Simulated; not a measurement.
# Lattice dynamics of YAs (Fm-3m), part 2 of 2

Wanted: phonon frequencies of YAs (Fm-3m) and what follows from them.

DFT PBEsol, scalar-relativistic, plane waves, PAW; PAW set soft_1.

So far. Step 3 (Tight relaxation): The forces vanish by symmetry and the pressure is 0.000 GPa, within the tolerances set. The cell now holds 23.74 Å³/atom. Step 4 (Modes at Γ): Before it was imposed, the acoustic sum rule was missed by 3.9e-5 eV/Å². Small misses are needed for a sound result but don't prove that mesh and cutoff are converged. The lowest optical mode is real, 189 cm⁻¹. The relaxed cell has a = 5.748 Å (conventional setting).

The database entry behind the starting cell differs from later determinations by our own check (about 0.4 % long), so it need not match the best structure at ambient conditions.

### Step 5. The dispersion

Stability and thermal properties need the whole zone. Linear response on a 4×4×4 q mesh gives force constants as far as a supercell of that size would.

input.yaml

```yaml
crystal:
  lattice:
    - [0.0, 2.8740814687, 2.8740814687]
    - [2.8740814687, 0.0, 2.8740814687]
    - [2.8740814687, 2.8740814687, 0.0]
  atoms:
    - { symbol: "Y", position: [0.5, 0.5, 0.5] }
    - { symbol: As, position: [0.0, 0.0, 0.0] }
kpoints:
  mp_grid: { grid: [12, 12, 12] }
hamiltonian:
  xc: pbesol
  pseudopotentials: { kind: paw, paw: { folder: soft_1 }, xc_functional: pbe }
scf:
  occupations: { method: methfessel_paxton, width: 0.2 }
output:
  eigenvalues: true
phonons:
  method: dfpt
  qmesh: [4, 4, 4]
  temperatures: { t_max: 1000, t_step: 50 }
  qpath:
    path:
      - [[0.0, 0.0, 0.0], [0.5, 0.0, 0.5], [0.625, 0.25, 0.625]]
      - [[0.375, 0.375, 0.75], [0.0, 0.0, 0.0], [0.5, 0.5, 0.5], [0.5, 0.25, 0.75], [0.5, 0.0, 0.5]]
    npoints: 10
```

Started as:

```
$ dft run input.yaml --threads 4 --pin off --max-ram 10240MiB --backend cpu --events-out ev --progress --plain --runs-dir out
```

Numbers of over 12 decimals in the logs are rounded to 6 here.

What it wrote:

```text
[...]
Crystal: 2 atoms, lattice volume = 47.482 Å³
Basis set: ecut = 420 eV, 941 PW (Γ), exchange–correlation on 60×60×60 points (8 copies of the dense FFT grid, shifted against one another)
Bands: 17, of which v1, the nominal top of the filled ones, is band 13 counted from 1 (12 counted from 0)
Symmetry: 48 space group operations
k-points: 72 of 1728
[...]
SCF iter   1: F=—  HF=-8611.483991 eV  |F-HF|=—  |Δ(HF+E_count)|=         —  Δρ=3.54e-2  dr2=5.34e-1  ethr=3.10e-3  ⟨swp⟩=5.3  Hψ=5458  notcnv=0
[...]
SCF iter  10: F=-8611.309618 eV  HF=-8611.309618 eV  |F-HF|=0.00e0  |Δ(HF+E_count)|=    0.00e0  S|Δr|=    0.00e0  Δρ=1.78e-8  dr2=7.60e-14  ethr=1.00e-12  ⟨swp⟩=5.2  Hψ=4840  notcnv=0
[...]
SCF 1 converged in 10 iterations: F = -8611.309618 eV  dr2 = 7.60e-14
[...]
SCF iter   6: F=-8611.309618 eV  HF=-8611.309618 eV  |F-HF|=3.64e-12  |Δ(HF+E_count)|=  3.64e-12  S|Δr|=    0.00e0  Δρ=7.58e-8  dr2=4.40e-12  ethr=1.00e-12  ⟨swp⟩=2.2  Hψ=2397  notcnv=0
SCF 2 converged in 6 iterations: F = -8611.309618 eV  dr2 = 4.40e-12
phonons: the bands overlap, so this run is a metal and interpolates without the dipole-dipole term. If the crystal is really an insulator or semiconductor, its LO-TO splitting is missing
NSCF: frozen V_eff on 72 k-points
[...]
DFPT response loops at q = (0, 0, 0) (fractional): preconditioner auto → Kerker (q_TF=auto, 2.468 Å⁻¹) (partly filled bands, converged f_vac=0.000); β = 1.00, the filter's whole step (`scf.mixing.beta` (0.50) is not read by the response loops under this deck's `scf.mixing.preconditioner`; to damp them name `kerker` or `kerker_dos`, under which they read `scf.mixing.beta`, and type it under 1.00, their step now; both keys bind the ground state too); Broyden in place of MSR1
[...]
SCF converged after 10 iterations
[...]
Free energy (F): -8611.309618 eV
[...]
Internal energy: -8611.309545 eV  (E = F + TS)
E sigma→0 (E₀):  -8611.309600 eV
Entropy (-TS):   -0.000073 eV (-0.037 meV/atom)
Fermi energy:    10.641111 eV
[...]
--- Band table (eV; the first three rows and the last of 72) ---
  k-point 0: bands = [... 9 lower, -0.4308, 11.1773, 11.1773, 11.1773, 12.0106, 12.0106, 12.0106, 12.8352]
  k-point 1: bands = [... 9 lower, -0.3488, 10.4081, 10.7082, 10.7082, 12.1792, 12.1792, 12.3027, 13.3741]
  k-point 2: bands = [... 9 lower, -0.1152, 9.2184, 10.0036, 10.0036, 12.5030, 12.5030, 12.5154, 14.4548]
  k-point 71: bands = [... 9 lower, 0.8212, 8.2119, 8.2119, 8.2820, 13.4470, 13.4470, 14.5586, 15.2515]
--- Phonons (Γ-DFPT): 2 representative perturbations + reference (Σ response iterations 6) ---
  ASR residual: 3.559e-5 → 0.000e0 eV/Å²; symmetrization residual: 1.237e-5 eV/Å²
  ASR residual per site (eV/Å²): 1.96e-5 3.56e-5
  Γ frequencies (cm⁻¹): 0.00 0.00 0.00 188.54 188.54 188.54
--- Phonons (arbitrary-q DFPT): 8 irreducible q on the 4×4×4 mesh ---
  q = [0.0000, 0.0000, 0.0000] (star 1, of the zone-centre solve; hermiticity 4.66e-6, symmetrization 4.10e-12): -0.00 -0.00 0.00 188.54 188.54 188.54
  q = [0.0000, 0.0000, 0.2500] (star 8, 2 solved perturbations on 936 of 1728 k-point pairs; hermiticity 1.30e-6, symmetrization 1.45e-12): 83.43 83.43 116.90 182.96 182.96 224.21
[...]
q = [0.0000, 0.2500, 0.2500] (star 6, 4 solved perturbations in 1608 linear systems a pass and spin channel, the states on 510 of 1728 k-point pairs; hermiticity 4.17e-6, symmetrization 5.20e-13): 65.46 65.46 144.89 191.02 191.02 191.49
[...]
sum rule: each row above includes the acoustic sum rule's correction from the zone centre's row sums; it moved no ω² by more than (0.36 cm⁻¹)²
  mesh force constants: q→R imaginary residual 3.67e-18; ASR residual 3.559e-5 → 0.000e0 eV/Å²; symmetrization residual 6.217e-15 eV/Å²
  interpolated dispersion: 62 rows × 6 modes
  density of states and harmonic sums: on the 20×20×20 q-mesh, interpolated from the force constants of a 4×4×4 supercell (no non-analytic term)
  largest difference from the sums on the solved wave vectors: F 1.23e-2 eV, S 1.63e-5 and C_V 4.01e-6 eV/K
  zero-point energy: 0.057569 eV/cell   skipped modes (ω ≤ 0): 3   left out of the sums: 6.25e-5 of the cell's modes: C_V's classical limit lies that fraction below 3 k_B per atom; for a crystal, a wire or a layer, F and S can be off by more, and a phonons.interpolated_qmesh denser along its periods is the remedy for the sampling
```

It took 4.3 min on 4 threads of Arm Neoverse V2, shared host; peak memory 3.1 GiB; 17 min of CPU time.

Numbers from this step:

| Property | Result |
| --- | --- |
| sum-rule residual before enforcement | 3.56e-5 eV/Å² |
| lowest frequency on the path | 0 cm⁻¹ |
| highest frequency on the path or at a solved wavevector | 227.5 cm⁻¹ |
| mean frequency | 154.8 cm⁻¹ |
| Debye temperature (second moment) | 298 K |
| logarithmic mean frequency | 147.6 cm⁻¹ |
| lowest mode on the q mesh (acoustic modes at Γ apart) | 65.46 cm⁻¹ |
| zero-point energy per atom | 28.78 meV |
| heat capacity at 300 K | 23.75 J/(mol atoms K) |
| vibrational entropy at 300 K | 34.16 J/(mol atoms K) |

Frequencies (cm⁻¹) solved at each irreducible wavevector; negative means imaginary. Frequencies by wavevector, by row:

```tsv
q in reciprocal lattice units	star	mode 1	mode 2	mode 3	mode 4	mode 5	mode 6
0 0 0	1	0	0	0	188.5	188.5	188.5
0 0 0.25	8	83.4	83.4	116.9	183	183	224.2
0 0 -0.5	4	134.7	134.7	161.3	161.3	192.4	206.4
0 0.25 0.25	6	65.5	65.5	144.9	191	191	191.5
0 0.25 -0.5	24	113.4	124.5	144	177.5	190.3	204.8
0 0.25 -0.25	12	90.3	131.4	167.1	173.7	195.7	197.9
0 -0.5 -0.5	3	94.1	94.1	120.2	180.3	180.3	202
0.25 -0.5 -0.25	6	109.2	109.2	164.6	176.3	198.7	198.7
```

Interpolated from a 4×4×4 q mesh. The phonon branches at the labelled points (cm⁻¹):

```tsv
point	branch 1	branch 2	branch 3	branch 4	branch 5	branch 6
Γ	0	0	0	188	188	188
halfway	66	66	145	191	191	192
X	94	94	120	180	180	202
halfway	102	108	119	180	189	202
U	114	120	138	175	200	201
jump to K	114	120	138	175	200	201
halfway	75	106	140	176	196	212
Γ	0	0	0	188	188	188
halfway	83	83	117	183	183	224
L	135	135	161	161	192	206
halfway	124	128	161	169	197	200
W	109	109	165	176	199	199
halfway	100	117	126	184	189	201
X	94	94	120	180	180	202
```

The phonon branches as a text plot (rows in cm⁻¹):

```
    223 |                                   ****
    213 |                       ****       *    *
    204 |           ********   *    *     *      *******   ******
    194 | ******  **    *   **********  **       *************
    185 |**     ********          ***********   *           *****
    175 |              **** ******           **        *****
    166 |                  *****               *************
    156 |       **         *                  *      *
    147 |      *                                            *
    137 |         **      * *** *            *   ****        *
    128 |           *    * *                    *   ****
    118 |    **      ******    * *          *  *       **   *****
    109 |              ** **    *             *          ***
    100 |   *         **    *              * *              *****
     90 |         ****       **  ***                            *
     81 |        *             *            *
     71 |  *    *               * **      **
     62 |      *                 *  *
     52 |    **                   ***    **
     43 |   *
     33 | **                        **   *
     24 |                            *  *
     14 | *                          *  *
      5 |*                            **
         Γ           X  U|K            Γ         L        W     X
```

The phonon density of states has structure finer than the step of the table below, so its rows give means over 5 cm⁻¹, whole bins alone (the curve runs from 1 to 227 cm⁻¹). Peaks (cm⁻¹: height): 133.0: 0.0445, 161.0: 0.0672, 191.0: 0.0848, 199.0: 0.133.

Tetrahedra on a 20×20×20 mesh, mean over bins of 2 cm-1. Interpolated from a 4×4×4 q mesh. Table of phonon density of states by wavenumber; means over each step:

```tsv
wavenumber (cm⁻¹)	phonon density of states (1/cm⁻¹/cell)
5	1.7e-5
10	6.2e-5
15	1.4e-4
20	3.9e-4
25	5.9e-4
30	9.4e-4
35	0.00138
40	0.00192
45	0.00260
50	0.00354
55	0.00464
60	0.00608
65	0.00772
70	0.00970
75	0.0120
80	0.0146
85	0.0177
90	0.0220
95	0.0288
100	0.0327
105	0.0356
110	0.0391
115	0.0414
120	0.0419
125	0.0400
130	0.0410
135	0.0365
140	0.0150
145	0.0149
150	0.0193
155	0.0286
160	0.0541
165	0.0333
170	0.0323
175	0.0628
180	0.0759
185	0.0749
190	0.0784
195	0.0739
200	0.0950
205	0.0384
210	0.0259
215	0.0184
220	0.0109
```

The partial phonon density of states has structure finer than the step of the table below, so its rows give means over 10 cm⁻¹, whole bins alone (the curve runs from -10 to 244 cm⁻¹). Peaks (cm⁻¹: height): As 101.9: 0.0157, 162.7: 0.0314, 199.4: 0.0569; Y 133.9: 0.0354, 161.1: 0.0244, 199.4: 0.0448.

Phonopy on the run's constants, 17x17x17 mesh, Gaussian sigma 2.0 cm-1. Interpolated from a 4×4×4 q mesh. Partial phonon density of states against wavenumber; means over each step; values in 1/cm⁻¹/cell:

```tsv
wavenumber (cm⁻¹)	As	Y
0	2.7e-5	3.1e-5
10	1.5e-6	1.5e-6
20	2.5e-4	3.0e-4
30	3.6e-4	4.3e-4
40	9.8e-4	0.00121
50	0.00161	0.00201
60	0.00279	0.00357
70	0.00417	0.00550
80	0.00623	0.00840
90	0.00956	0.0132
100	0.0136	0.0195
110	0.0145	0.0230
120	0.0143	0.0270
130	0.00958	0.0302
140	0.00606	0.0152
150	0.00865	0.0108
160	0.0233	0.0195
170	0.0303	0.0105
180	0.0472	0.0253
190	0.0446	0.0298
200	0.0430	0.0345
210	0.0127	0.0137
220	0.00560	0.00583
230	6.2e-4	6.5e-4
```

Second derivatives of the energy by pair, one row for each kind of neighbour of each atom listed. Each entry sums the pair over the periodic images of the supercell that the q mesh stands for, and in a polar crystal it holds the long-range dipole part too. Force constants by pair, by row:

```tsv
atom	neighbour	distance (Å)	third of the trace (eV/Å²)	along the pair's line (eV/Å²)
Y1	itself	0	7.756	–
Y1	As	2.874	-0.9957	-2.239
Y1	Y	4.065	-0.1178	-0.8162
Y1	As	4.978	-0.0519	-0.0296
Y1	Y	5.748	-0.1563	-0.4325
Y1	As	6.427	0.0437	0.1506
Y1	Y	7.04	0.0111	0.0139
As2	itself	0	7.661	–
As2	Y	2.874	-0.9957	-2.239
As2	As	4.065	-0.0883	-0.4533
As2	Y	4.978	-0.0519	-0.0296
As2	As	5.748	-0.1476	-0.4049
As2	Y	6.427	0.0437	0.1506
As2	As	7.04	0.0081	0.0032
```

Harmonic thermodynamic functions per atom, from the density of states. Interpolated from a 4×4×4 q mesh. Thermodynamic functions, by row:

```tsv
T (K)	F_vib (meV/atom)	S (J/mol-atom/K)	C_V (J/mol-atom/K)
0	28.78	0	0
50	28.42	2.718	6.901
100	24.94	10.93	16.66
200	5.95	24.77	22.38
300	-24.87	34.16	23.75
400	-64.02	41.07	24.26
500	-109.5	46.51	24.5
600	-160.1	50.99	24.64
700	-215	54.8	24.72
800	-273.5	58.1	24.77
900	-335.3	61.02	24.81
1000	-399.9	63.64	24.83
```

Harmonic mean-square displacement, third of the trace. Interpolated from a 4×4×4 q mesh. Mean square displacements, by row:

```tsv
T (K)	Y1 U_eq (Å²)	As2 U_eq (Å²)
0	0.00144	0.00154
100	0.00222	0.00225
300	0.00555	0.00546
600	0.01087	0.01065
```

Symmetry leaves 8 wavevectors to solve. The lowest mode among them, the acoustic zeros apart, lies at q = (0, 0.25, 0.25) and is real, 65.5 cm⁻¹.

### Step 6. Results

| Quantity | Value |
| --- | --- |
| space group after relaxation (within 0.01 Å) | Fm-3m |
| volume per atom | 23.7 Å³ |
| electronic character | no gap on this mesh |
| highest optical mode at the zone centre (no LO-TO term) | 189 cm⁻¹ |
| lowest optical zone-centre mode | 189 cm⁻¹ |
| lowest mode on the q mesh (acoustic modes at Γ apart) | 65.5 cm⁻¹ |
| highest frequency on the path or at a solved wavevector | 228 cm⁻¹ |
| zero-point energy per atom | 28.8 meV |
| heat capacity at 300 K | 23.8 J/(mol atoms K) |
| vibrational entropy at 300 K | 34.2 J/(mol atoms K) |
| Debye temperature (second moment) | 298 K |
| imaginary modes on the 4×4×4 q mesh | none |

**Reading.** The structure is a minimum as far as tested: no mode is imaginary at the 8 irreducible wavevectors of the 4×4×4 mesh, and the softest away from the acoustic zeros lies at 65 cm⁻¹. The optical modes at Γ form one degenerate level at 189 cm⁻¹. With no gap, or one that is small against the smearing, the frequencies hang on the k mesh and the smearing, most of all near Kohn anomalies. The PAW files were made for PBE and serve the other functionals too. These are harmonic frequencies at zero temperature: anharmonic shifts, linewidths and thermal expansion are left out.

[Logs are printed without paths, hosts, clocks, repeated set-up lines and the standing remarks that a program may print on its own settings, such as how far it seeks lower states.]

[Hosts, paths, dates, database ids (printed as entryN), source tags and the programs' standing remarks are cut or masked in the printed files.]
